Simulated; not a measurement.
# CBrF3 (P2_1/c): the dielectric response by several routes

Wanted: ε∞ of CBrF3 (P2_1/c) from perturbation theory, a sum over states and the RPA step of G0W0, with cost.

Main program and level: unnamed code; linear response on PBE, plane waves, PAW.

Most raw output is cut from this account.

**1. The starting structure**

The structure is monoclinic, space group P2_1/c (No. 14). Conventional cell: a = 7.962 Å, b = 5.853 Å, c = 8.146 Å, α = 90.00°, β = 111.72°, γ = 90.00°. Nearest to C lie 3 F at 1.34 Å and 1 Br at 1.95 Å. Br has 1 C at 1.95 Å nearest. Nearest to F lie 1 C at 1.34 Å. F has 1 C at 1.34 Å nearest. Nearest to F lie 1 C at 1.34 Å. Farther neighbours and most contacts between anions are not listed.

Geometry: measured cell, ions relaxed with PBE. The runs that relaxed it are not among those shown.

**2. Response to a homogeneous field**

ε∞ sets how strongly the crystal screens. Perturbation theory gives it with local fields and without a sum over empty bands.

This step: dielectric response by perturbation theory, PBE, plane waves, PAW; PAW set soft_1.

input.yaml

```yaml
crystal:
  lattice:
    - [7.9616, 0.0, 0.0]
    - [0.0, 5.8533, 0.0]
    - [-3.0148630402, 0.0, 7.5675568613]
  atoms:
    - { symbol: C, position: [0.8019228836, 0.1087765861, 0.6875466131] }
    - { symbol: C, position: [0.1980771164, 0.6087765861, 0.8124533869] }
    - { symbol: C, position: [0.1980771164, 0.8912234139, 0.3124533869] }
    - { symbol: C, position: [0.8019228836, 0.3912234139, 0.1875466131] }
    - { symbol: Br, position: [0.6476672577, 0.8868198133, 0.741661624] }
    - { symbol: Br, position: [0.3523327423, 0.3868198133, 0.758338376] }
    - { symbol: Br, position: [0.3523327423, 0.1131801867, 0.258338376] }
    - { symbol: Br, position: [0.6476672577, 0.6131801867, 0.241661624] }
    - { symbol: F, position: [0.9620068759, 0.121725103, 0.8217929354] }
    - { symbol: F, position: [0.0379931241, 0.621725103, 0.6782070646] }
    - { symbol: F, position: [0.0379931241, 0.878274897, 0.1782070646] }
    - { symbol: F, position: [0.9620068759, 0.378274897, 0.3217929354] }
    - { symbol: F, position: [0.7241975736, 0.3156138772, 0.6613413935] }
    - { symbol: F, position: [0.2758024264, 0.8156138772, 0.8386586065] }
    - { symbol: F, position: [0.2758024264, 0.6843861228, 0.3386586065] }
    - { symbol: F, position: [0.7241975736, 0.1843861228, 0.1613413935] }
    - { symbol: F, position: [0.8298667462, 0.0478050269, 0.5413839642] }
    - { symbol: F, position: [0.1701332538, 0.5478050269, 0.9586160358] }
    - { symbol: F, position: [0.1701332538, 0.9521949731, 0.4586160358] }
    - { symbol: F, position: [0.8298667462, 0.4521949731, 0.0413839642] }
kpoints:
  mp_grid: { grid: [4, 4, 4] }
hamiltonian:
  xc: pbe
  pseudopotentials: { kind: paw, paw: { folder: soft_1 } }
scf:
  occupations: { method: fixed }
dielectric: {}
```

Run with:

```console
$ dft run input.yaml --threads 2 --pin off --max-ram 92160MiB --backend cuda --events-out ev --progress --plain --runs-dir out --devices 1 --max-vram 13GiB
```

It took 72 s on 1 × NVIDIA H100 80GB HBM3 (shared by 6 runs) with 2 threads of AMD EPYC 7R13 (Zen 3), shared host; peak memory 3.7 GiB.

One over ε∞ averages 0.46, above the quarter of exact exchange in PBE0, which should therefore fall short.

High-frequency dielectric tensor:

```
 2.25  0.00 -0.05
 0.00  2.23  0.00
-0.05  0.00  2.05
```

Born effective charge (e), principal values of the symmetric part by kind of site:

```tsv
atom	atoms with these values	low	middle	high	mean
C1	4	2.06	2.12	2.96	2.38
Br5	4	-0.46	-0.13	-0.02	-0.21
F9	4	-1.43	-0.45	-0.30	-0.73
F13	4	-1.34	-0.52	-0.31	-0.73
F17	4	-1.36	-0.48	-0.32	-0.72
```

In full for F9:

```
-1.02 -0.23 -0.52
-0.25 -0.43 -0.10
-0.42 -0.06 -0.73
```

**3. Independent-particle spectrum**

The independent-particle spectrum shows where the oscillator strength lies, before excitons and local fields.

This step: independent-particle optics on PBE, plane waves, PAW; PAW set soft_1.

input.yaml: that of step 2 with these lines changed.

```diff
@@ -33,2 +33,4 @@
   occupations: { method: fixed }
-dielectric: {}
+  n_extra_bands: 241
+output:
+  optics: { e_range: [0, 25], de: 0.1, sigma: 0.2 }
```

Wall time 2 min (1 × NVIDIA H100 80GB HBM3 (shared by 6 runs) with 2 threads); peak memory 6.2 GiB.

This step gave:

| Property | Result |
| --- | --- |
| ε∞ without local fields (xx, yy, zz) | 2.657, 2.634, 2.333 |
| electrons in the f-sum (xx, yy, zz) | 86.25, 86.30, 87.16 |
| bands in the explicit sum (the static value is completed to all bands) | 305 |

The sum gives ε∞ = 2.66, 2.63 and 2.33 without local fields.

The ε₂ has structure finer than the step of the table below, so its rows give means over 0.5 eV, whole bins alone (the curve runs from 0 to 25 eV). Peaks (eV: height): xx 5.90: 1.41, 7.70: 9.18, 9.20: 3.02, 12.10: 2.45; yy 5.60: 2.93, 7.90: 5.27, 9.10: 3.27, 12.10: 2.60; zz 8.80: 1.82, 11.00: 3.28, 13.60: 2.34, 16.10: 1.59, 17.10: 1.76.

Independent particles, no local fields, Gaussian width 0.2 eV. ε₂ against photon energy; means over each step:

```tsv
photon energy (eV)	xx	yy	zz
4.0	0	0	0
4.5	0.00223	0.00127	0.00212
5.0	0.387	0.172	0.175
5.5	1.05	2.02	0.294
6.0	1.02	0.952	0.130
6.5	0.0438	0.0175	0.00913
7.0	0.366	0.728	0.119
7.5	5.81	4.15	1.02
8.0	4.02	3.55	1.18
8.5	1.79	1.54	1.56
9.0	2.72	3.04	1.70
9.5	2.46	2.51	1.49
10.0	1.48	1.28	1.72
10.5	1.43	1.31	2.37
11.0	1.70	1.38	3.19
11.5	2.20	2.11	3.08
12.0	2.35	2.55	2.50
12.5	2.08	2.21	1.86
13.0	1.58	1.64	1.86
13.5	1.47	1.84	2.26
14.0	1.27	1.47	1.88
14.5	0.973	0.952	1.11
15.0	0.981	1.03	1.07
15.5	0.999	1.11	1.22
16.0	1.05	1.26	1.50
16.5	1.36	1.30	1.27
17.0	1.68	1.39	1.61
17.5	1.11	1.19	1.29
18.0	0.924	0.874	1.00
18.5	0.998	1.01	1.22
19.0	0.957	0.983	1.19
19.5	0.910	0.961	1.17
20.0	0.674	0.696	0.764
20.5	0.541	0.667	0.716
21.0	0.484	0.608	0.673
21.5	0.500	0.545	0.627
22.0	0.445	0.462	0.568
22.5	0.442	0.451	0.547
23.0	0.420	0.431	0.524
23.5	0.408	0.400	0.507
24.0	0.404	0.389	0.477
24.5	0.390	0.387	0.432
```

The loss function has structure finer than the step of the table below, so its rows give means over 1 eV, whole bins alone (the curve runs from 0 to 25 eV). Peaks (eV: height): xx 8.2: 0.751, 10.0: 0.529, 14.3: 0.797, 17.7: 0.946, 20.3: 1.30; yy 5.9: 0.289, 8.2: 0.739, 9.9: 0.593, 14.3: 0.878, 17.8: 0.961, 19.9: 1.20; zz 14.5: 0.843, 16.4: 0.613, 17.7: 0.864, 20.0: 1.25.

Independent particles, no local fields, Gaussian width 0.2 eV. Loss function against photon energy; means over each step:

```tsv
photon energy (eV)	xx	yy	zz
4	0	0	0
5	0.0292	0.0182	0.0224
6	0.0743	0.122	0.0193
7	0.0153	0.0309	0.0165
8	0.269	0.260	0.0986
9	0.263	0.229	0.150
10	0.426	0.432	0.141
11	0.289	0.257	0.200
12	0.356	0.307	0.363
13	0.558	0.491	0.387
14	0.699	0.673	0.559
15	0.620	0.603	0.589
16	0.491	0.528	0.503
17	0.574	0.611	0.539
18	0.853	0.835	0.725
19	0.866	0.807	0.706
20	1.23	1.10	1.09
21	1.07	1.11	1.07
22	0.909	1.03	1.03
23	0.779	0.860	0.941
24	0.691	0.725	0.897
```

Independent particles, no local fields, Gaussian width 0.2 eV. The ε₁ by photon energy:

```tsv
photon energy (eV)	xx	yy	zz
0	2.63	2.61	2.31
1	2.65	2.63	2.32
2	2.71	2.69	2.35
3	2.84	2.82	2.42
4	3.08	3.06	2.53
5	3.98	3.92	2.87
6	2.75	1.88	2.64
7	5.41	5.26	3.46
8	-2.14	-0.207	3.12
9	1.95	2.21	2.72
10	0.836	0.874	2.98
11	1.60	1.95	2.39
12	1.17	1.40	0.855
13	0.505	0.771	1.27
14	0.430	0.0852	0.217
15	0.824	0.879	0.904
16	1.04	0.983	0.966
17	0.606	0.722	0.891
18	0.511	0.521	0.657
19	0.416	0.470	0.462
20	0.270	0.342	0.241
21	0.485	0.425	0.410
22	0.538	0.469	0.464
23	0.598	0.546	0.532
24	0.642	0.616	0.551
25	0.670	0.656	0.610
```

**4. RPA screening from the G0W0 run**

G0W0 replaces the xc potential by the self-energy, built once from these orbitals. Only a window of levels is corrected, while the sums run over the empty bands that the input names. This step takes PAW set soft_1 files.

This step: G0W0 on PBE, plane waves, PAW; PAW set soft_1.

input.yaml: that of step 3 with these lines changed.

```diff
@@ -27,3 +27,3 @@
 kpoints:
-  mp_grid: { grid: [4, 4, 4] }
+  mp_grid: { grid: [2, 2, 2] }
 hamiltonian:
@@ -33,4 +33,7 @@
   occupations: { method: fixed }
-  n_extra_bands: 241
-output:
-  optics: { e_range: [0, 25], de: 0.1, sigma: 0.2 }
+gw:
+  n_empty_bands: 1052
+  ecut_chi: 120.0
+  qp_bands: [v4, c4]
+  qp_kpoints: band_edges
+  screening: { model: contour_deformation }
```

Elapsed: 82 s, on 1 × NVIDIA H100 80GB HBM3 (shared by 6 runs) with 2 threads; peak memory 3.2 GiB; 2.4 min of CPU time.

This step gave:

| Item | Value |
| --- | --- |
| bands summed | 1116 |
| RPA ε∞ on this mesh (eigenvalues) | 1.945, 2.125, 2.158 |
| plane waves in the screening matrix | 1037 |
| G0W0 gap on the mesh | 9.031 eV |
| k of the valence top | -0.5, -0.5, 0 |
| k of the conduction bottom | 0, 0, 0 |
| starting gap on the mesh | 4.916 eV |
| least direct G0W0 gap on the computed points | 9.084 eV |

The gap on the mesh goes from 4.92 eV to 9.03 eV, a correction of +4.11 eV. Between the two edge states, bare exchange in place of the xc potential would open the gap by 9.58 eV, and correlation takes back 5.46 eV.

Mean over the mesh in bins of 0.25 1/Å. Static inverse dielectric function, diagonal against length of q+G:

```tsv
length of q+G (Å⁻¹)	static inverse dielectric function, diagonal
0.46	0.506
0.74	0.544
0.99	0.581
1.27	0.627
1.52	0.674
1.74	0.715
2.00	0.758
2.25	0.793
2.50	0.823
2.76	0.849
2.99	0.868
3.26	0.887
3.51	0.903
3.76	0.916
4.00	0.928
4.25	0.938
4.50	0.947
4.75	0.955
5.00	0.962
5.25	0.968
5.49	0.974
```

**5. The values together**

Times are wall times on 1 × NVIDIA H100 80GB HBM3 (shared by 6 runs) with 2 threads of AMD EPYC 7R13 (Zen 3), shared host, good to a factor of about two.

```tsv
method	mesh	ε∞, low	middle	high	mean	time
perturbation theory (local fields and xc kernel)	4×4×4	2.04	2.23	2.27	2.18	72 s
sum over states (no local fields)	4×4×4	2.33	2.63	2.66	2.54	2 min
RPA with local fields, on the GW mesh	2×2×2	1.94	2.13	2.16	2.08	82 s
```

**6. Results**

```
perturbation theory (local fields and xc kernel) : 2.04, 2.23, 2.27
sum over states (no local fields)                : 2.33, 2.63, 2.66
RPA with local fields, on the GW mesh            : 1.94, 2.13, 2.16
```

In words: Mean Born effective charge: C1 2.38, Br5 -0.21, F9 -0.73, F13 -0.73, F17 -0.72 e. The most distinct maxima of the ε₂ (xx) lie at 5.9, 7.7, 9.2 and 12.1 eV, the highest at 7.7 eV. The most distinct maxima of the loss function (xx) lie at 8.2, 10.0, 14.3, 17.7 and 20.3 eV, the highest at 20.3 eV. The sum without local fields gives 2.54 in the mean against 2.18 by perturbation theory; local fields lower ε∞ and the xc kernel gives part of it back, though the sum also carries the error of its own mesh. The RPA values on the 2×2×2 mesh average 0.95 times those of perturbation theory (means 2.08 and 2.18). Without the xc kernel RPA should lie a little lower, as the mean does. PBE usually puts the gap too low, which tends to raise ε∞. Ions are clamped, so the lattice part of the static constant is not in these numbers.

[Paths, hosts, dates, memory and timing lines, banners, echoed tables and standing remarks are left out of the program output.]

[Logs are printed without paths, hosts, clocks, repeated set-up lines and the standing remarks that a program may print on its own settings, such as how far it seeks lower states.]

[Runs of the session that timed out or met a known fault of the program may be left out.]

[Cells called generated may have been cut or substituted from an entry of the Crystallography Open Database or the Materials Project.]

[Hosts, paths, dates, database ids (printed as entryN), source tags and the programs' standing remarks are cut or masked in the printed files.]
